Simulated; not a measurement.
# V_Al-V_O in Al2O3 (R-3c), charge −1

How does the lattice of Al2O3 (R-3c) respond to V_Al-V_O at charge −1, and which states lie at the filling edge? The model is a cell of 80 host atoms with 1 Al and 1 O taken out.

Calculated with an electronic-structure code; plane-wave PAW DFT, PBEsol; relaxation and single points of a defect supercell at fixed charge in a uniform background.

## Step 1: Starting point

The cell holds 78 atoms: 31 Al and 47 O. Cell: a = 10.278 Å, b = 10.278 Å, c = 10.278 Å, α = 55.3°, β = 55.3°, γ = 55.3°. It derives from Al2O3 (space group R-3c). Nearest the centre at fractional (0.526, 0.352, 0.449): O17 at 2.13 Å, O46 at 2.19 Å, Al51 at 2.24 Å, O19 at 2.24 Å, O25 at 2.24 Å, Al40 at 2.47 Å, Al52 at 2.69 Å, O15 at 2.75 Å. The cell carries charge −1.

Known beforehand: the electronic dielectric constant, (3.29, 3.29, 3.26), and the static one, (9.66, 9.66, 11.75), from a response run on this crystal (DFPT, PBEsol) at that run's own cell.

The cell's shortest repeat is 9.5 Å.

## Step 2: Relaxation, PBEsol

Each atom starts 0.05 Å or so off its site in a random direction. Forces are taken at one point at (¼, ¼, ¼). The cell holds 1 electron more than the neutral one, with a uniform background that keeps it neutral on the whole.

qm1.relax/input.yaml

```yaml
crystal:
  lattice:
    - [4.77330533, 2.75586912, 8.67524507]
    - [-4.77330533, 2.75586912, 8.67524507]
    - [0.0, -5.51173823, 8.67524507]
  atoms:
    - { symbol: Al, position: [0.3239766, 0.3239766, 0.3239766] }
    - { symbol: Al, position: [0.0739766, 0.0739766, 0.0739766] }
    - { symbol: Al, position: [0.1760234, 0.1760234, 0.1760234] }
    - { symbol: O, position: [0.22208415, 0.02791585, 0.375] }
    - { symbol: O, position: [0.47208415, 0.125, 0.27791585] }
    - { symbol: O, position: [0.02791585, 0.375, 0.22208415] }
    - { symbol: O, position: [0.375, 0.22208415, 0.02791585] }
    - { symbol: O, position: [0.125, 0.27791585, 0.47208415] }
    - { symbol: O, position: [0.27791585, 0.47208415, 0.125] }
    - { symbol: Al, position: [0.3239766, 0.3239766, 0.8239766] }
    - { symbol: Al, position: [0.4260234, 0.4260234, 0.9260234] }
    - { symbol: Al, position: [0.0739766, 0.0739766, 0.5739766] }
    - { symbol: Al, position: [0.1760234, 0.1760234, 0.6760234] }
    - { symbol: O, position: [0.22208415, 0.02791585, 0.875] }
    - { symbol: O, position: [0.47208415, 0.125, 0.77791585] }
    - { symbol: O, position: [0.02791585, 0.375, 0.72208415] }
    - { symbol: O, position: [0.375, 0.22208415, 0.52791585] }
    - { symbol: O, position: [0.125, 0.27791585, 0.97208415] }
    - { symbol: O, position: [0.27791585, 0.47208415, 0.625] }
    - { symbol: Al, position: [0.3239766, 0.8239766, 0.3239766] }
    - { symbol: Al, position: [0.4260234, 0.9260234, 0.4260234] }
    - { symbol: Al, position: [0.0739766, 0.5739766, 0.0739766] }
    - { symbol: Al, position: [0.1760234, 0.6760234, 0.1760234] }
    - { symbol: O, position: [0.22208415, 0.52791585, 0.375] }
    - { symbol: O, position: [0.47208415, 0.625, 0.27791585] }
    - { symbol: O, position: [0.02791585, 0.875, 0.22208415] }
    - { symbol: O, position: [0.375, 0.72208415, 0.02791585] }
    - { symbol: O, position: [0.125, 0.77791585, 0.47208415] }
    - { symbol: O, position: [0.27791585, 0.97208415, 0.125] }
    - { symbol: Al, position: [0.3239766, 0.8239766, 0.8239766] }
    - { symbol: Al, position: [0.4260234, 0.9260234, 0.9260234] }
    - { symbol: Al, position: [0.0739766, 0.5739766, 0.5739766] }
    - { symbol: Al, position: [0.1760234, 0.6760234, 0.6760234] }
    - { symbol: O, position: [0.22208415, 0.52791585, 0.875] }
    - { symbol: O, position: [0.47208415, 0.625, 0.77791585] }
    - { symbol: O, position: [0.02791585, 0.875, 0.72208415] }
    - { symbol: O, position: [0.375, 0.72208415, 0.52791585] }
    - { symbol: O, position: [0.125, 0.77791585, 0.97208415] }
    - { symbol: O, position: [0.27791585, 0.97208415, 0.625] }
    - { symbol: Al, position: [0.8239766, 0.3239766, 0.3239766] }
    - { symbol: Al, position: [0.9260234, 0.4260234, 0.4260234] }
    - { symbol: Al, position: [0.5739766, 0.0739766, 0.0739766] }
    - { symbol: Al, position: [0.6760234, 0.1760234, 0.1760234] }
    - { symbol: O, position: [0.72208415, 0.02791585, 0.375] }
    - { symbol: O, position: [0.97208415, 0.125, 0.27791585] }
    - { symbol: O, position: [0.52791585, 0.375, 0.22208415] }
    - { symbol: O, position: [0.875, 0.22208415, 0.02791585] }
    - { symbol: O, position: [0.77791585, 0.47208415, 0.125] }
    - { symbol: Al, position: [0.8239766, 0.3239766, 0.8239766] }
    - { symbol: Al, position: [0.9260234, 0.4260234, 0.9260234] }
    - { symbol: Al, position: [0.5739766, 0.0739766, 0.5739766] }
    - { symbol: Al, position: [0.6760234, 0.1760234, 0.6760234] }
    - { symbol: O, position: [0.72208415, 0.02791585, 0.875] }
    - { symbol: O, position: [0.97208415, 0.125, 0.77791585] }
    - { symbol: O, position: [0.52791585, 0.375, 0.72208415] }
    - { symbol: O, position: [0.875, 0.22208415, 0.52791585] }
    - { symbol: O, position: [0.625, 0.27791585, 0.97208415] }
    - { symbol: O, position: [0.77791585, 0.47208415, 0.625] }
    - { symbol: Al, position: [0.8239766, 0.8239766, 0.3239766] }
    - { symbol: Al, position: [0.9260234, 0.9260234, 0.4260234] }
    - { symbol: Al, position: [0.5739766, 0.5739766, 0.0739766] }
    - { symbol: Al, position: [0.6760234, 0.6760234, 0.1760234] }
    - { symbol: O, position: [0.72208415, 0.52791585, 0.375] }
    - { symbol: O, position: [0.97208415, 0.625, 0.27791585] }
    - { symbol: O, position: [0.52791585, 0.875, 0.22208415] }
    - { symbol: O, position: [0.875, 0.72208415, 0.02791585] }
    - { symbol: O, position: [0.625, 0.77791585, 0.47208415] }
    - { symbol: O, position: [0.77791585, 0.97208415, 0.125] }
    - { symbol: Al, position: [0.8239766, 0.8239766, 0.8239766] }
    - { symbol: Al, position: [0.9260234, 0.9260234, 0.9260234] }
    - { symbol: Al, position: [0.5739766, 0.5739766, 0.5739766] }
    - { symbol: Al, position: [0.6760234, 0.6760234, 0.6760234] }
    - { symbol: O, position: [0.72208415, 0.52791585, 0.875] }
    - { symbol: O, position: [0.97208415, 0.625, 0.77791585] }
    - { symbol: O, position: [0.52791585, 0.875, 0.72208415] }
    - { symbol: O, position: [0.875, 0.72208415, 0.52791585] }
    - { symbol: O, position: [0.625, 0.77791585, 0.97208415] }
    - { symbol: O, position: [0.77791585, 0.97208415, 0.625] }
  host:
    repeats: [2, 2, 2]
    atoms:
      - { symbol: Al, position: [0.6479532, 0.6479532, 0.6479532] }
      - { symbol: Al, position: [0.8520468, 0.8520468, 0.8520468] }
      # ... 8 more atoms of the perfect host
total_charge: -1
basis:
  ecutwfc: 420
  xc_grid: 2
hamiltonian:
  xc: pbesol
  pseudopotentials: { kind: paw, paw: { folder: soft_1 }, xc_functional: pbe }
kpoints:
  mp_grid: { grid: [1, 1, 1], shift: [0.25, 0.25, 0.25] }
scf:
  occupations: { method: fixed }
  max_iter: 80
output:
  forces: true
  charged_corrections:
    epsilon: [3.29, 3.29, 3.26]
    static_epsilon: [9.66, 9.66, 11.75]
    defect_position: [0.525512, 0.35197, 0.449054]
relax:
  f_tol: 0.02
  max_steps: 80
  random_displacement: { amplitude: 0.05, seed: 6137 }
checkpoint:
  write: "../qm1.relax.run"
  compress: false
  write_wavefunctions: true
  write_every: 100000
```

Started as:

```bash
> dft run input.yaml --threads 4 --pin off --max-ram 7536MiB --backend cpu --events-out ev --progress --plain --runs-dir out
```

Numbers of over 12 decimals in the logs are rounded to 6 here.

The log of the run:

```text
[... repeated set-up lines and file paths are left out, and long positions are rounded to six places ...]
Engine: dft, aarch64-unknown-linux-gnu
Pseudopotentials: kind: paw
Pseudopotential: Al, paw, valence charge 3, recommended cutoff 420 eV (normal), soft_1/Al.paw
Pseudopotential: O, paw, valence charge 6, recommended cutoff 420 eV (normal), soft_1/O.paw
Functional definition: PBEsol
  exchange = pbesol_x
  correlation = pbesol_c
Crystal: 78 atoms, lattice volume = 684.717 Å³
Basis set: ecut = 420 eV, 13355 PW (Γ), exchange–correlation on 144×144×144 points (8 copies of the dense FFT grid, shifted against one another)
Bands: 266, of which v1, the nominal top of the filled ones, is band 188 counted from 1 (187 counted from 0)
Symmetry: 1 space group operations
k-points: 1
Non-local potential: Al, projectors of the file, l = 0: 2, l = 1: 2, l = 2: 1
Non-local potential: O, projectors of the file, l = 0: 2, l = 1: 2, l = 2: 1
PAW form: soft (Blöchl's): semilocal exchange-correlation on the pseudo side does not see the compensation charge
PAW frozen core: Al, regenerated for the run's functional, and the local potential with it (the file was generated under x = pbe(κ = 0.804, μ = 0.219515), c = pbe(β = 0.066725))
PAW frozen core: O, regenerated for the run's functional, and the local potential with it (the file was generated under x = pbe(κ = 0.804, μ = 0.219515), c = pbe(β = 0.066725))
PAW one-centre angular grid: Al, 110 points (default); XC on 64 Gauss nodes
PAW one-centre angular grid: O, 110 points (default); XC on 64 Gauss nodes
Initial density: superposition of atomic densities (chi_scale 0.1, normalization cell, long waves kept (reshape's long-wave potential 0.19 eV rms))
Initial wavefunctions: pseudopotential atomic-orbital guess
Functional: x = pbesol(κ = 0.804, μ = 0.123457), c = pbesol(β = 0.046)
SCF iter   1: F=—  HF=-42746.500886 eV  |F-HF|=—  |Δ(HF+E_count)|=         —  Δρ=1.12e-1  dr2=8.88e1  ethr=3.10e-3  ⟨swp⟩=5.0  Hψ=801  notcnv=0  defer=76
preconditioner: auto → Resta (q_TF=auto, 2.469 Å⁻¹)  ε∞=3.3  [insulator: Δε(μ)=3.209 eV  Ē_g=18.042 eV  n_scr=174 (ndim 8)  ℏωp=27.5 eV  f_vac=0.000  ε∞_Penn≈3.3]
SCF iter   2: F=—  HF=-42723.342194 eV  |F-HF|=—  |Δ(HF+E_count)|=    2.32e1  Δρ=4.20e-2  dr2=6.59e0  ethr=3.10e-3  ⟨swp⟩=3.0  Hψ=468  notcnv=0  defer=76
SCF iter   3: F=—  HF=-42721.866504 eV  |F-HF|=—  |Δ(HF+E_count)|=    1.48e0  Δρ=2.02e-2  dr2=1.63e0  ethr=1.75e-3  ⟨swp⟩=2.0  Hψ=277  notcnv=0  defer=75
SCF iter   4: F=—  HF=-42721.720071 eV  |F-HF|=—  |Δ(HF+E_count)|=   1.46e-1  Δρ=1.06e-2  dr2=8.90e-1  ethr=4.34e-4  ⟨swp⟩=3.0  Hψ=341  notcnv=0  defer=76
SCF iter   5: F=—  HF=-42721.783419 eV  |F-HF|=—  |Δ(HF+E_count)|=   6.33e-2  Δρ=3.45e-2  dr2=1.53e1  ethr=2.37e-4  ⟨swp⟩=2.0  Hψ=422  notcnv=0  defer=76  recentre
SCF iter   6: F=—  HF=-42721.689188 eV  |F-HF|=—  |Δ(HF+E_count)|=   9.42e-2  Δρ=3.08e-2  dr2=1.22e1  ethr=2.37e-4  ⟨swp⟩=1.0  Hψ=192  notcnv=0  defer=75
SCF iter   7: F=—  HF=-42721.782042 eV  |F-HF|=—  |Δ(HF+E_count)|=   9.29e-2  Δρ=2.38e-2  dr2=5.70e0  ethr=2.37e-4  ⟨swp⟩=2.0  Hψ=340  notcnv=0  defer=76
SCF iter   8: F=—  HF=-42721.660054 eV  |F-HF|=—  |Δ(HF+E_count)|=   1.22e-1  Δρ=5.94e-3  dr2=5.55e-1  ethr=2.37e-4  ⟨swp⟩=2.0  Hψ=419  notcnv=0  defer=76
SCF iter   9: F=—  HF=-42721.605225 eV  |F-HF|=—  |Δ(HF+E_count)|=   5.48e-2  Δρ=4.30e-3  dr2=2.51e-1  ethr=1.48e-4  ⟨swp⟩=2.0  Hψ=193  notcnv=0  defer=76
SCF iter  10: F=—  HF=-42721.583420 eV  |F-HF|=—  |Δ(HF+E_count)|=   2.18e-2  Δρ=2.62e-3  dr2=5.99e-2  ethr=6.67e-5  ⟨swp⟩=2.0  Hψ=198  notcnv=0  defer=76
SCF iter  11: F=—  HF=-42721.580387 eV  |F-HF|=—  |Δ(HF+E_count)|=   3.03e-3  Δρ=2.24e-3  dr2=6.49e-2  ethr=1.59e-5  ⟨swp⟩=2.0  Hψ=281  notcnv=0  defer=76
SCF iter  12: F=—  HF=-42721.578590 eV  |F-HF|=—  |Δ(HF+E_count)|=   1.80e-3  Δρ=1.52e-3  dr2=2.66e-2  ethr=1.59e-5  ⟨swp⟩=2.0  Hψ=193  notcnv=0  defer=75
SCF iter  13: F=—  HF=-42721.577293 eV  |F-HF|=—  |Δ(HF+E_count)|=   1.30e-3  Δρ=8.70e-4  dr2=5.90e-3  ethr=7.08e-6  ⟨swp⟩=1.0  Hψ=192  notcnv=0  defer=75
SCF iter  14: F=—  HF=-42721.581341 eV  |F-HF|=—  |Δ(HF+E_count)|=   4.05e-3  Δρ=4.08e-3  dr2=1.26e-1  ethr=1.57e-6  ⟨swp⟩=3.0  Hψ=341  notcnv=0  defer=76
SCF iter  15: F=—  HF=-42721.578198 eV  |F-HF|=—  |Δ(HF+E_count)|=   3.14e-3  Δρ=1.82e-3  dr2=4.51e-2  ethr=1.57e-6  ⟨swp⟩=2.0  Hψ=339  notcnv=0  defer=74
SCF iter  16: F=—  HF=-42721.577050 eV  |F-HF|=—  |Δ(HF+E_count)|=   1.15e-3  Δρ=1.92e-4  dr2=2.66e-4  ethr=1.57e-6  ⟨swp⟩=2.0  Hψ=202  notcnv=0  defer=75
SCF iter  17: F=—  HF=-42721.578428 eV  |F-HF|=—  |Δ(HF+E_count)|=   1.38e-3  Δρ=8.43e-3  dr2=9.10e-1  ethr=7.09e-8  ⟨swp⟩=2.0  Hψ=338  notcnv=0  defer=75
SCF iter  18: F=—  HF=-42721.577651 eV  |F-HF|=—  |Δ(HF+E_count)|=   7.77e-4  Δρ=1.41e-3  dr2=2.56e-2  ethr=7.09e-8  ⟨swp⟩=3.0  Hψ=340  notcnv=0  defer=74
SCF iter  19: F=—  HF=-42721.577327 eV  |F-HF|=—  |Δ(HF+E_count)|=   3.24e-4  Δρ=1.10e-3  dr2=1.55e-2  ethr=7.09e-8  ⟨swp⟩=2.0  Hψ=335  notcnv=0  defer=74
SCF iter  20: F=—  HF=-42721.577246 eV  |F-HF|=—  |Δ(HF+E_count)|=   8.11e-5  Δρ=1.01e-3  dr2=1.33e-2  ethr=7.09e-8  ⟨swp⟩=2.0  Hψ=197  notcnv=0  defer=74
SCF iter  21: F=—  HF=-42721.577121 eV  |F-HF|=—  |Δ(HF+E_count)|=   1.25e-4  Δρ=7.32e-4  dr2=6.91e-3  ethr=7.09e-8  ⟨swp⟩=1.0  Hψ=192  notcnv=0  defer=74
SCF iter  22: F=—  HF=-42721.577070 eV  |F-HF|=—  |Δ(HF+E_count)|=   5.15e-5  Δρ=6.10e-4  dr2=4.90e-3  ethr=7.09e-8  ⟨swp⟩=1.0  Hψ=192  notcnv=0  defer=75
SCF iter  23: F=—  HF=-42721.577508 eV  |F-HF|=—  |Δ(HF+E_count)|=   4.38e-4  Δρ=5.24e-3  dr2=3.59e-1  ethr=7.09e-8  ⟨swp⟩=2.0  Hψ=338  notcnv=0  defer=75  recentre
SCF iter  24: F=—  HF=-42721.577035 eV  |F-HF|=—  |Δ(HF+E_count)|=   4.73e-4  Δρ=4.53e-4  dr2=2.68e-3  ethr=7.09e-8  ⟨swp⟩=2.0  Hψ=337  notcnv=0  defer=75
SCF iter  25: F=—  HF=-42721.577023 eV  |F-HF|=—  |Δ(HF+E_count)|=   1.23e-5  Δρ=4.26e-4  dr2=2.35e-3  ethr=7.09e-8  ⟨swp⟩=1.0  Hψ=192  notcnv=0  defer=75
SCF iter  26: F=—  HF=-42721.577004 eV  |F-HF|=—  |Δ(HF+E_count)|=   1.86e-5  Δρ=1.58e-4  dr2=3.20e-4  ethr=7.09e-8  ⟨swp⟩=1.0  Hψ=192  notcnv=0  defer=75
SCF iter  27: F=—  HF=-42721.577004 eV  |F-HF|=—  |Δ(HF+E_count)|=   6.36e-7  Δρ=1.88e-4  dr2=4.51e-4  ethr=7.09e-8  ⟨swp⟩=1.0  Hψ=192  notcnv=0  defer=75
SCF iter  28: F=—  HF=-42721.577000 eV  |F-HF|=—  |Δ(HF+E_count)|=   3.59e-6  Δρ=5.71e-5  dr2=4.17e-5  ethr=7.09e-8  ⟨swp⟩=1.0  Hψ=192  notcnv=0  defer=75
SCF iter  29: F=-42721.576995 eV  HF=-42721.577000 eV  |F-HF|=4.91e-6  |Δ(HF+E_count)|=   4.19e-7  Δρ=2.17e-5  dr2=5.79e-6  ethr=2.66e-9  ⟨swp⟩=2.0  Hψ=607  notcnv=0
SCF 1 converged in 29 iterations: F = -42721.576995 eV  dr2 = 5.79e-6
  greatest PAW one-centre occupation: 0.860 electrons in one spin orbital (limit 2), on the O atom at site 23 (counted from 0), in its partial waves of l = 0
relax step   1: F+E_penalty+E_count = -42721.57699470 eV  Δ(F+E_penalty+E_count) = +0.000e0 eV  max|allowed force component| = 4.693e0 eV/Å  Δτ_max = 0.0000 Å  (29 SCF iters, dr2 threshold 1.00e-5 eV, accepted)
[... the SCF cycles and remarks between the steps are left out from here to the last step ...]
relax step   2: F+E_penalty+E_count = -42725.25041443 eV  Δ(F+E_penalty+E_count) = -3.673e0 eV  max|allowed force component| = 3.453e0 eV/Å  Δτ_max = 0.1327 Å  (6 SCF iters, dr2 threshold 1.00e-4 eV, accepted)
relax step   3: F+E_penalty+E_count = -42727.26943654 eV  Δ(F+E_penalty+E_count) = -2.019e0 eV  max|allowed force component| = 1.624e0 eV/Å  Δτ_max = 0.1962 Å  (6 SCF iters, dr2 threshold 1.00e-4 eV, accepted)
relax step   4: F+E_penalty+E_count = -42727.74901422 eV  Δ(F+E_penalty+E_count) = -4.796e-1 eV  max|allowed force component| = 4.340e-1 eV/Å  Δτ_max = 0.0952 Å  (5 SCF iters, dr2 threshold 1.00e-4 eV, accepted)
relax step   5: F+E_penalty+E_count = -42727.78242943 eV  Δ(F+E_penalty+E_count) = -3.342e-2 eV  max|allowed force component| = 1.365e-1 eV/Å  Δτ_max = 0.0277 Å  (5 SCF iters, dr2 threshold 1.35e-5 eV, accepted)
relax step   6: F+E_penalty+E_count = -42727.78825416 eV  Δ(F+E_penalty+E_count) = -5.825e-3 eV  max|allowed force component| = 2.925e-2 eV/Å  Δτ_max = 0.0091 Å  (5 SCF iters, dr2 threshold 1.33e-6 eV, accepted)
SCF iter   1: F=—  HF=-42727.788019 eV  |F-HF|=—  |Δ(HF+E_count)|=         —  Δρ=1.27e-4  dr2=1.08e-4  ethr=2.22e-7  ⟨swp⟩=4.0  Hψ=521  notcnv=0  defer=76
SCF iter   2: F=—  HF=-42727.787989 eV  |F-HF|=—  |Δ(HF+E_count)|=   2.96e-5  Δρ=6.54e-5  dr2=3.00e-5  ethr=2.88e-8  ⟨swp⟩=2.0  Hψ=414  notcnv=0  defer=74
SCF iter   3: F=—  HF=-42727.788453 eV  |F-HF|=—  |Δ(HF+E_count)|=   4.64e-4  Δρ=2.40e-5  dr2=2.82e-6  ethr=7.98e-9  ⟨swp⟩=2.0  Hψ=333  notcnv=0  defer=74
SCF iter   4: F=—  HF=-42727.788452 eV  |F-HF|=—  |Δ(HF+E_count)|=   6.81e-7  Δρ=5.79e-6  dr2=1.99e-7  ethr=7.50e-10  ⟨swp⟩=2.0  Hψ=368  notcnv=0  defer=74
SCF iter   5: F=-42727.788452 eV  HF=-42727.788452 eV  |F-HF|=2.88e-9  |Δ(HF+E_count)|=   3.38e-8  Δρ=1.24e-6  dr2=1.05e-8  ethr=2.66e-11  ⟨swp⟩=4.0  Hψ=754  notcnv=0
SCF 7 converged in 5 iterations: F = -42727.788452 eV  dr2 = 1.05e-8
relax step   7: F+E_penalty+E_count = -42727.78845236 eV  Δ(F+E_penalty+E_count) = -1.982e-4 eV  max|allowed force component| = 4.324e-3 eV/Å  Δτ_max = 0.0020 Å  (5 SCF iters, accepted)
NSCF: frozen V_eff on 1 k-points
the band table was solved once a step of the walk had ended and its energy, with any forces and stress, was formed, with the checks that follow a solve (1408 applications of the Hamiltonian). They found nothing against the state; [...]
SCF converged after 5 iterations
Free energy (F): -42727.788452 eV
Harris-Foulkes:  -42727.788452 eV  (|F-HF|=2.88e-9)
Internal energy: -42727.788452 eV  (E = F + TS)
E sigma→0 (E₀):  -42727.788452 eV
Fermi energy:    7.982829 eV
--- Per-component energies (eV) ---
  E_band       = 318.682812
  E_kinetic    = 8905.983022
  E_local      = -16166.910488  (includes V_loc(G=0)·N_el)
  E_nonlocal   = 2771.624909
  E_hartree    = 6144.719053
  E_xc         = -4576.464597
  E_vxc        = -5299.663149  (∫ρ·V_xc dr)
  E_paw        = -21567.889130  (= ΣΔE_a)
  E_vpaw       = -2181.824726  (= ΣTr[D̂ρ^β])
  E_aug_tail   = 0.037235  (compensation charges beyond the density's cutoff)
  E_ewald      = -18241.140299
  E_core_change = 2.251843  (= ΣΔE_core)
  E_smearing   = -0.000000  (= −TS)
  E_closure    = 0.000000  (closes the sum)
  E_deformation_potential = -18.050597  (in the stress; not in F)
  Σ components = -42727.788452   (vs F -42727.788452, Δ=0.00e0)
--- Forces (eV/Å), atoms counted from 1 ---
  atom   1  Al     0.00032992    -0.00251389     0.00057088
  atom   2  Al    -0.00000702     0.00039877     0.00111817
  [... 12 atoms left out ...]
  atom  15  O      0.00099716    -0.00135602    -0.00121490
  [... 1 atom left out ...]
  atom  17  O     -0.00020744     0.00051534    -0.00121891
  [... 1 atom left out ...]
  atom  19  O     -0.00153727    -0.00034288     0.00158750
  [... 4 atoms left out ...]
  atom  24  O     -0.00055913     0.00085181     0.00001317
  atom  25  O      0.00032332     0.00126932    -0.00070181
  [... 14 atoms left out ...]
  atom  40  Al    -0.00041085    -0.00032882    -0.00027451
  [... 5 atoms left out ...]
  atom  46  O      0.00022832    -0.00025678    -0.00111608
  [... 1 atom left out ...]
  atom  48  O     -0.00144577    -0.00288708     0.00017102
  [... 2 atoms left out ...]
  atom  51  Al    -0.00077686    -0.00103535     0.00292232
  atom  52  Al    -0.00305983     0.00112269    -0.00148836
  [... 26 atoms left out ...]
  max |Σ_I F_I| component: 5.00e-5 eV/Å
--- Charged-cell corrections in eV (Makov–Payne, q = -1.000 e, ε = [9.660, 9.660, 11.750]) ---
  F (periodic)     = -42727.788452  (uncorrected; the corrections below are reported, never added to it)
  E_corr1          = +0.228800  (monopole, q²α_M/2ε̄L, of the cell on which ε is isotropic)
  F Makov-Payne    = -42727.559653  (F + E_corr1; no measured alignment; for a localised charge, not one spread in a band: unchecked)
  no potential alignment in this run, which stands beside a crystal: run the host's input off dft write-host-input, and read the two finished runs by dft place-levels (neither reads a slab, a wire or a sheet, whose cell leaves a vacuum)
--- Band table (eV) ---
  k-point 0: bands = ["-11.9741", "-11.4605", "-11.2031", "-11.0234", [... 258 left out ...] "20.0501", "20.1085", "20.1273", "20.1450"]
--- Relaxed structure (7 steps of the walk, 7 accepted, 0 SCFs on fresh bases) ---
  F+E_penalty+E_count = -42727.78845236 eV   max|allowed force component| = 4.324e-3 eV/Å
  atoms:
    - { symbol: Al, position: [0.333063, 0.331776, 0.332814] }
    - { symbol: Al, position: [0.073129, 0.075999, 0.072898] }
    [... 12 atoms left out ...]
    - { symbol: O, position: [0.476054, 0.130816, 0.766220] }
    [... 1 atom left out ...]
    - { symbol: O, position: [0.372283, 0.206243, 0.535381] }
    [... 1 atom left out ...]
    - { symbol: O, position: [0.264201, 0.479310, 0.636612] }
    [... 4 atoms left out ...]
    - { symbol: O, position: [0.206684, 0.531681, 0.372085] }
    - { symbol: O, position: [0.478648, 0.638446, 0.263846] }
    [... 14 atoms left out ...]
    - { symbol: Al, position: [0.849350, 0.334325, 0.304378] }
    [... 5 atoms left out ...]
    - { symbol: O, position: [0.535169, 0.367033, 0.215237] }
    [... 1 atom left out ...]
    - { symbol: O, position: [0.781234, 0.469485, 0.125550] }
    [... 2 atoms left out ...]
    - { symbol: Al, position: [0.558636, 0.064193, 0.581463] }
    - { symbol: Al, position: [0.677766, 0.167390, 0.694653] }
    [... 26 atoms left out ...]
```

Wall time 51 s (4 threads of Arm Neoverse V2, shared host); peak memory 1.4 GiB.

[end of part 1 of 2]

[Logs are printed without paths, hosts, clocks, repeated set-up lines and the standing remarks that a program may print on its own settings, such as how far it seeks lower states.]

[Hosts, paths, dates, database ids (printed as entryN), source tags and the programs' standing remarks are cut or masked in the printed files.]

[A defect's name tells the site on which it was built; relaxed atoms can leave that site.]

[For some hosts the program warned that the k-mesh of the response run may be too coarse for force constants and the static dielectric constant; such warnings are not shown here.]
